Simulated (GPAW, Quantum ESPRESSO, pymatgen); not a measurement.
# P: relaxed cells against the measured structure

The experiment: a structure determination of P (doi:10.1021/ic062192q, 2007; from the Crystallography Open Database) gives coordinates of symmetry Cmce and, in the standard setting, a = 3.3164 Å, b = 10.4840 Å, c = 4.3793 Å, at 293 K. The entry comes from a compilation or from a paper whose title names another subject. Of 1 other database entry left by a screen for date, conditions and known doubts (one for each paper, copies merged, outliers from papers on other subjects dropped), 1 agrees within 0.3 % on the edges; its volume differs by less than 0.1 %. An edge of 3.314 Å at 300 K is reported in arxiv:2307.07533. The paper may order the axes otherwise. The database also has entries of this formula in P-1 and P2/c, which weren't examined. The calculations give a static lattice, without the thermal and zero-point expansion that the measured cell holds, so a cell somewhat smaller than measured can be the better one. How near does each level of theory come, and at what cost?

Main program and level: Quantum ESPRESSO 7.5; plane-wave DFT, scalar-relativistic, without spin-orbit coupling; levels PBE, PBEsol, LDA, vdW-DF-cx and PBE-D3(BJ), program as each step says.

### Step 1. Starting point

The structure is orthorhombic, space group Cmce (No. 64). Conventional cell: a = 3.316 Å, b = 10.484 Å, c = 4.379 Å, α = 90.00°, β = 90.00°, γ = 90.00°. Nearest to P lie 3 P at 2.22 to 2.24 Å.

### Step 2. PBE, the base run (Quantum ESPRESSO, GBRV 1.5 ultrasoft)

The work starts with PBE at the base settings of this series. The cutoff is 544 eV.

The input, pw.in:

```
&control
  calculation = 'vc-relax'
  pseudo_dir = './'
  outdir = './tmp'
  disk_io = 'none'
  tstress = .true.
  tprnfor = .true.
  forc_conv_thr = 3.89e-04
  etot_conv_thr = 1.0e-4
  nstep = 60
/
&system
  ibrav = 0
  nat = 4
  ntyp = 1
  ecutwfc = 40
  ecutrho = 240
  occupations = 'smearing'
  smearing = 'fd'
  degauss = 0.00367
/
&electrons
  conv_thr = 2.0e-08
  mixing_beta = 0.4
  electron_maxstep = 120
/
&ions
/
&cell
  press_conv_thr = 0.15
/
ATOMIC_SPECIES
  P 30.974 p_pbe_v1.5.uspp.F.UPF
CELL_PARAMETERS angstrom
  1.65820000 -5.24200000 0.00000000
  1.65820000 5.24200000 0.00000000
  0.00000000 0.00000000 4.37930000
ATOMIC_POSITIONS crystal
  P 0.89838000 0.10162000 0.08068000
  P 0.60162000 0.39838000 0.58068000
  P 0.10162000 0.89838000 0.91932000
  P 0.39838000 0.60162000 0.41932000
K_POINTS automatic
  10 10 8 0 0 0
```

The run is started by

```sh
OMP_NUM_THREADS=1 mpirun -n 4 pw.x -nk 4 -in pw.in > pw.x.log
```

The program printed:

```text
Program PWSCF v.7.5 starts

     This program is part of the open-source Quantum ESPRESSO suite
     for quantum simulation of materials; please cite
         "P. Giannozzi et al., J. Phys.:Condens. Matter 21 395502 (2009);
         "P. Giannozzi et al., J. Phys.:Condens. Matter 29 465901 (2017);
         "P. Giannozzi et al., J. Chem. Phys. 152 154105 (2020);
          URL
     in publications or presentations arising from this work. More details at

     Parallel version (MPI & OpenMP), running on       4 processor cores
     Number of MPI processes:                 4
     Threads/MPI process:                     1

     MPI processes distributed on     1 nodes
     44593 MiB available memory on the printing compute node when the environment starts

     Current dimensions of program PWSCF are:
     Max number of different atomic species (ntypx) = 10
     Max number of k-points (npk) =  40000
     Max angular momentum in pseudopotentials (lmaxx) =  4
     Message from routine setup:
     using ibrav=0 with symmetry is DISCOURAGED, use correct ibrav instead

     K-points division:     npool     =       4
     Subspace diagonalization in iterative solution of the eigenvalue problem:
     a serial algorithm will be used

     G-vector sticks info
     --------------------
     sticks:   dense  smooth     PW     G-vecs:    dense   smooth      PW
     Sum        1187     791    277                32279    17587    3535

     Using Slab Decomposition

     bravais-lattice index     =            0
     lattice parameter (alat)  =      10.3897  a.u.
     unit-cell volume          =     513.7658 (a.u.)^3
     number of atoms/cell      =            4
     number of atomic types    =            1
     number of electrons       =        20.00
     number of Kohn-Sham states=           14
     kinetic-energy cutoff     =      40.0000  Ry
     charge density cutoff     =     240.0000  Ry
     scf convergence threshold =      2.0E-08
     mixing beta               =       0.4000
     number of iterations used =            8  plain     mixing
     energy convergence thresh.=      1.0E-04
     force convergence thresh. =      3.9E-04
     press convergence thresh. =      1.5E-01
     Exchange-correlation=  SLA  PW   PBX  PBC
                           (   1   4   3   4   0   0   0)
     nstep                     =           60

     celldm(1)=  10.389746  celldm(2)=   0.000000  celldm(3)=   0.000000
     celldm(4)=   0.000000  celldm(5)=   0.000000  celldm(6)=   0.000000

     crystal axes: (cart. coord. in units of alat)
               a(1) = (   0.301600  -0.953435   0.000000 )
               a(2) = (   0.301600   0.953435   0.000000 )
               a(3) = (   0.000000   0.000000   0.796524 )

     reciprocal axes: (cart. coord. in units 2 pi/alat)
               b(1) = (  1.657827 -0.524420  0.000000 )
               b(2) = (  1.657827  0.524420 -0.000000 )
               b(3) = ( -0.000000  0.000000  1.255456 )

     PseudoPot. # 1 for P  read from file:
     ./p_pbe_v1.5.uspp.F.UPF
     Pseudo is Ultrasoft + core correction, Zval =  5.0
     Generated by new atomic code, or converted to UPF format
     Using radial grid of  903 points,  6 beta functions with:
                l(1) =   0
                l(2) =   0
                l(3) =   1
                l(4) =   1
                l(5) =   2
                l(6) =   2
     Q(r) pseudized with  8 coefficients,  rinner =    1.300   1.300   1.300
                                                       1.300   1.300

     atomic species   valence    mass     pseudopotential
     P                 5.00    30.97400     P ( 1.00)

      8 Sym. Ops., with inversion, found ( 4 have fractional translation)

   Cartesian axes

     site n.     atom                  positions (alat units)
         1        P      tau(   1) = (   0.3015996  -0.7596586   0.0642635  )
         2        P      tau(   2) = (   0.3015996  -0.1937761   0.4625253  )
         3        P      tau(   3) = (   0.3015996   0.7596586   0.7322600  )
         4        P      tau(   4) = (   0.3015996   0.1937761   0.3339983  )

     number of k points=   155  Fermi-Dirac smearing, width (Ry)=  0.0037
     [... k-point list left out ...]

     Dense  grid:    32279 G-vectors     FFT dimensions: (  54,  54,  48)

     Smooth grid:    17587 G-vectors     FFT dimensions: (  48,  48,  36)

     Estimated max dynamical RAM per process >      71.51 MB

     Estimated total dynamical RAM >     262.39 MB

     Initial potential from superposition of free atoms

     starting charge      19.9994, renormalised to      20.0000
     Starting wfcs are   16 randomized atomic wfcs

     total cpu time spent up to now is        1.6 secs

     per-process dynamical memory:    48.0 Mb

     Self-consistent Calculation

     iteration #  1     ecut=    40.00 Ry     beta= 0.40
     Davidson diagonalization with overlap
     ethr =  1.00E-02,  avg # of iterations =  3.0

     Threshold (ethr) on eigenvalues was too large:
     Diagonalizing with lowered threshold

     Davidson diagonalization with overlap
     ethr =  2.70E-04,  avg # of iterations =  2.7

     total cpu time spent up to now is        8.4 secs

     total energy              =     -62.06643025 Ry
[...]
number of electrons       =        20.00
     number of Kohn-Sham states=           14
     kinetic-energy cutoff     =      40.0000  Ry
     charge density cutoff     =     240.0000  Ry
     scf convergence threshold =      2.0E-10
     mixing beta               =       0.4000
     number of iterations used =            8  plain     mixing
     press convergence thresh. =      1.5E-01
     Exchange-correlation=  SLA  PW   PBX  PBC
                           (   1   4   3   4   0   0   0)

     celldm(1)=  10.389746  celldm(2)=   0.000000  celldm(3)=   0.000000
     celldm(4)=   0.000000  celldm(5)=   0.000000  celldm(6)=   0.000000

     crystal axes: (cart. coord. in units of alat)
               a(1) = (   0.300991  -1.024626   0.000000 )
               a(2) = (   0.300991   1.024626   0.000000 )
               a(3) = (   0.000000   0.000000   0.829121 )

     reciprocal axes: (cart. coord. in units 2 pi/alat)
               b(1) = (  1.661181 -0.487983  0.000000 )
               b(2) = (  1.661181  0.487983 -0.000000 )
               b(3) = ( -0.000000  0.000000  1.206096 )

     PseudoPot. # 1 for P  read from file:
     ./p_pbe_v1.5.uspp.F.UPF
     Pseudo is Ultrasoft + core correction, Zval =  5.0
     Generated by new atomic code, or converted to UPF format
     Using radial grid of  903 points,  6 beta functions with:
                l(1) =   0
                l(2) =   0
                l(3) =   1
                l(4) =   1
                l(5) =   2
                l(6) =   2
     Q(r) pseudized with  8 coefficients,  rinner =    1.300   1.300   1.300
                                                       1.300   1.300

     atomic species   valence    mass     pseudopotential
     P                 5.00    30.97400     P ( 1.00)

      8 Sym. Ops., with inversion, found ( 4 have fractional translation)

   Cartesian axes

     site n.     atom                  positions (alat units)
         1        P      tau(   1) = (   0.3009907  -0.8315703   0.0715909  )
         2        P      tau(   2) = (   0.3009907  -0.1930557   0.4861516  )
         3        P      tau(   3) = (   0.3009907   0.8315703   0.7575304  )
         4        P      tau(   4) = (   0.3009907   0.1930557   0.3429697  )

     number of k points=   155  Fermi-Dirac smearing, width (Ry)=  0.0037
     [... k-point list left out ...]

     Dense  grid:    36037 G-vectors     FFT dimensions: (  60,  60,  48)

     Smooth grid:    19681 G-vectors     FFT dimensions: (  48,  48,  36)

     Estimated max dynamical RAM per process >      80.92 MB

     Estimated total dynamical RAM >     297.30 MB

     Initial potential from superposition of free atoms

     starting charge      19.9994, renormalised to      20.0000
     Starting wfcs are   16 randomized atomic wfcs

[...]
per-process dynamical memory:    54.8 Mb

     Self-consistent Calculation

[...]
c_bands:  1 eigenvalues not converged
     c_bands:  1 eigenvalues not converged
     c_bands:  2 eigenvalues not converged
     c_bands:  2 eigenvalues not converged
[...]
total energy              =     -62.06843304 Ry
[...]
iteration #  5     ecut=    40.00 Ry     beta= 0.40
     Davidson diagonalization with overlap
     ethr =  3.52E-08,  avg # of iterations =  5.9

     total cpu time spent up to now is      560.1 secs

     total energy              =     -62.06843939 Ry
     estimated scf accuracy    <       0.00000161 Ry

     iteration #  6     ecut=    40.00 Ry     beta= 0.40
     Davidson diagonalization with overlap
     ethr =  8.04E-09,  avg # of iterations =  4.3

     total cpu time spent up to now is      564.0 secs

     total energy              =     -62.06843997 Ry
     estimated scf accuracy    <       0.00000008 Ry

     iteration #  7     ecut=    40.00 Ry     beta= 0.40
     Davidson diagonalization with overlap
     ethr =  3.98E-10,  avg # of iterations =  5.2

     total cpu time spent up to now is      569.1 secs

     total energy              =     -62.06844009 Ry
     estimated scf accuracy    <       0.00000002 Ry

     iteration #  8     ecut=    40.00 Ry     beta= 0.40
     Davidson diagonalization with overlap
     ethr =  9.61E-11,  avg # of iterations =  2.5

     total cpu time spent up to now is      572.3 secs

     total energy              =     -62.06844010 Ry
     estimated scf accuracy    <          3.2E-10 Ry

     iteration #  9     ecut=    40.00 Ry     beta= 0.40
     Davidson diagonalization with overlap
     ethr =  1.59E-12,  avg # of iterations =  6.5

     total cpu time spent up to now is      578.8 secs

     End of self-consistent calculation
     [... eigenvalues left out ...]
     the Fermi energy is     6.3381 ev

!    total energy              =     -62.06844010 Ry
     estimated scf accuracy    <          1.3E-10 Ry
     smearing contrib. (-TS)   =      -0.00002042 Ry
     internal energy E=F+TS    =     -62.06841968 Ry

     The total energy is F=E-TS. E is the sum of the following terms:
     one-electron contribution =       1.87685338 Ry
     hartree contribution      =       7.98672269 Ry
     xc contribution           =     -23.58330148 Ry
     ewald contribution        =     -48.34869427 Ry

     convergence has been achieved in   9 iterations

     Forces acting on atoms (cartesian axes, Ry/au):

     atom    1 type  1   force =     0.00000000   -0.00003989    0.00001168
     atom    2 type  1   force =    -0.00000000    0.00003989    0.00001168
     atom    3 type  1   force =    -0.00000000    0.00003989   -0.00001168
     atom    4 type  1   force =     0.00000000   -0.00003989   -0.00001168

     Total force =     0.000083     Total SCF correction =     0.000008

     Computing stress (Cartesian axis) and pressure

          total   stress  (Ry/bohr**3)                   (kbar)     P=        0.01
  -0.00000006  -0.00000000   0.00000000           -0.01       -0.00        0.00
  -0.00000000   0.00000007   0.00000000           -0.00        0.01        0.00
   0.00000000   0.00000000   0.00000011            0.00        0.00        0.02

     Message from routine punch:
     Nothing written, as per user request (disk_io='none')

     [... timings left out ...]
=------------------------------------------------------------------------------=
   JOB DONE.
=------------------------------------------------------------------------------=
```

Elapsed: 9.7 min, on 4 MPI ranks of Arm Neoverse V1, shared host; peak memory 0.44 GiB.

Relaxation path:

```
step  energy less that of the first step (eV)  largest force (eV/Å)  volume (Å³)
   1                                   0.0000                0.1096        76.13
   2                                  -0.0085                0.0167        76.92
   3                                  -0.0128                0.1192        77.83
   4                                  -0.0151                0.1464        78.39
   5                                  -0.0189                0.1582        79.19
   6                                  -0.0246                0.1502        80.33
   7                                  -0.0318                0.1127        81.98
   8                                  -0.0376                0.0371        84.35
   9                                  -0.0381                0.0253        84.74
  10                                  -0.0384                0.0188        84.76
  11                                  -0.0386                0.0095        84.61
  12                                  -0.0386                0.0032        84.52
  13                                  -0.0387                0.0064        84.49
  14                                  -0.0388                0.0117        84.55
  15                                  -0.0389                0.0128        84.70
  16                                  -0.0390                0.0079        84.93
  17                                  -0.0390                0.0032        84.99
  18                                  -0.0390                0.0007        84.99
  19                                  -0.0404                0.0011        84.99
```

```
conventional cell, symmetrised  before   after   change
                         a (Å)   3.316   3.310   -0.2 %
                         b (Å)  10.484  11.267   +7.5 %
                         c (Å)   4.379   4.559   +4.1 %
              volume (Å³/atom)   19.03   21.25  +11.6 %
```

The atoms that moved most (Å, as changes of fractional coordinates times the final cell):

```
atom     dx      dy      dz  length
  P2  0.000   0.084   0.026   0.087
  P3  0.000   0.084  -0.026   0.087
  P4  0.000  -0.084  -0.026   0.087
  P1  0.000  -0.084   0.026   0.087
```

The relaxed structure:

```
CELL_PARAMETERS angstrom
1.65485 -5.63341 0.00000
1.65485 5.63341 0.00000
0.00000 0.00000 4.55852
ATOMIC_POSITIONS crystal
P 0.90579 0.09421 0.08635
P 0.59421 0.40579 0.58635
P 0.09421 0.90579 0.91365
P 0.40579 0.59421 0.41365
```

Quantum ESPRESSO ends a cell relaxation with one calculation on a basis chosen anew, whose energy isn't comparable with those of the walk. The program keeps the symmetry of the start, so no distortion to lower symmetry was tested.

Conventional cell: a = 3.3097 Å (-0.20 %), b = 11.2668 Å (+7.47 %), c = 4.5585 Å (+4.09 %); volume 21.248 Å³ an atom.

PBE: volume error +11.6 %.

### Step 3. PBEsol

PBEsol was built with lattice constants of solids in mind.

Changes to pw.in since step 2:

```diff
@@ -32,3 +32,3 @@
 ATOMIC_SPECIES
-  P 30.974 p_pbe_v1.5.uspp.F.UPF
+  P 30.974 p_pbesol_v1.5.uspp.F.UPF
 CELL_PARAMETERS angstrom
```

The program printed:

```text
[banner, memory and clock lines left out]
Program PWSCF v.7.5 starts

          URL

     Message from routine setup:
     using ibrav=0 with symmetry is DISCOURAGED, use correct ibrav instead

     G-vector sticks info

     bravais-lattice index     =            0
     lattice parameter (alat)  =      10.3897  a.u.
     unit-cell volume          =     513.7658 (a.u.)^3
     number of atoms/cell      =            4
[...]
SCF correction compared to forces is large: reduce conv_thr to get better values

     Computing stress (Cartesian axis) and pressure

          total   stress  (Ry/bohr**3)                   (kbar)     P=       -0.09
[...]
0.00000000  -0.00000101   0.00000000            0.00       -0.15        0.00
   0.00000000   0.00000000  -0.00000027            0.00        0.00       -0.04

     Message from routine punch:
     Nothing written, as per user request (disk_io='none')

     [... timings left out ...]
[key lines of the parts left out:]
!    total energy              =     -61.91421717 Ry
the Fermi energy is     8.2392 ev
convergence has been achieved in   9 iterations
```

It took 6.9 min on 4 MPI ranks; peak memory 0.41 GiB; 28 min of CPU time.

Conventional cell: a = 3.3173 Å (+0.03 %), b = 10.2942 Å (-1.81 %), c = 4.1925 Å (-4.26 %); volume 17.896 Å³ an atom.

PBEsol: volume error -6.0 %, against +11.6 % for PBE; the edges move by 8.63 % at most.

### Step 4. LDA

The local density approximation comes next; it usually gives cells that are too small.

Changes to pw.in since step 3:

```diff
@@ -32,3 +32,3 @@
 ATOMIC_SPECIES
-  P 30.974 p_pbesol_v1.5.uspp.F.UPF
+  P 30.974 p_lda_v1.5.uspp.F.UPF
 CELL_PARAMETERS angstrom
```

The program printed:

```text
[banner, memory and clock lines left out]
Program PWSCF v.7.5 starts

          URL

     Message from routine setup:
     using ibrav=0 with symmetry is DISCOURAGED, use correct ibrav instead

     G-vector sticks info

     bravais-lattice index     =            0
     lattice parameter (alat)  =      10.3897  a.u.
     unit-cell volume          =     513.7658 (a.u.)^3
     number of atoms/cell      =            4
[...]
SCF correction compared to forces is large: reduce conv_thr to get better values

     Computing stress (Cartesian axis) and pressure

          total   stress  (Ry/bohr**3)                   (kbar)     P=       -0.01
[...]
0.00000000  -0.00000067   0.00000000            0.00       -0.10        0.00
   0.00000000   0.00000000   0.00000001            0.00        0.00        0.00

     Message from routine punch:
     Nothing written, as per user request (disk_io='none')

     [... timings left out ...]
[key lines of the parts left out:]
!    total energy              =     -62.24363031 Ry
the Fermi energy is     8.5727 ev
convergence has been achieved in   9 iterations
```

It took 8.8 min on 4 MPI ranks; peak memory 0.41 GiB.

Conventional cell: a = 3.3136 Å (-0.08 %), b = 10.1594 Å (-3.10 %), c = 4.0974 Å (-6.44 %); volume 17.242 Å³ an atom.

LDA: volume error -9.4 %, against +11.6 % for PBE; the edges move by 10.12 % at most.

[end of part 1 of 2]

[Logs are printed without paths, hosts, clocks, repeated set-up lines and the standing remarks that a program may print on its own settings, such as how far it seeks lower states.]

[Hosts, paths, dates, database ids (printed as entryN), source tags and the programs' standing remarks are cut or masked in the printed files.]

[Quantum ESPRESSO's closing line is left out.]
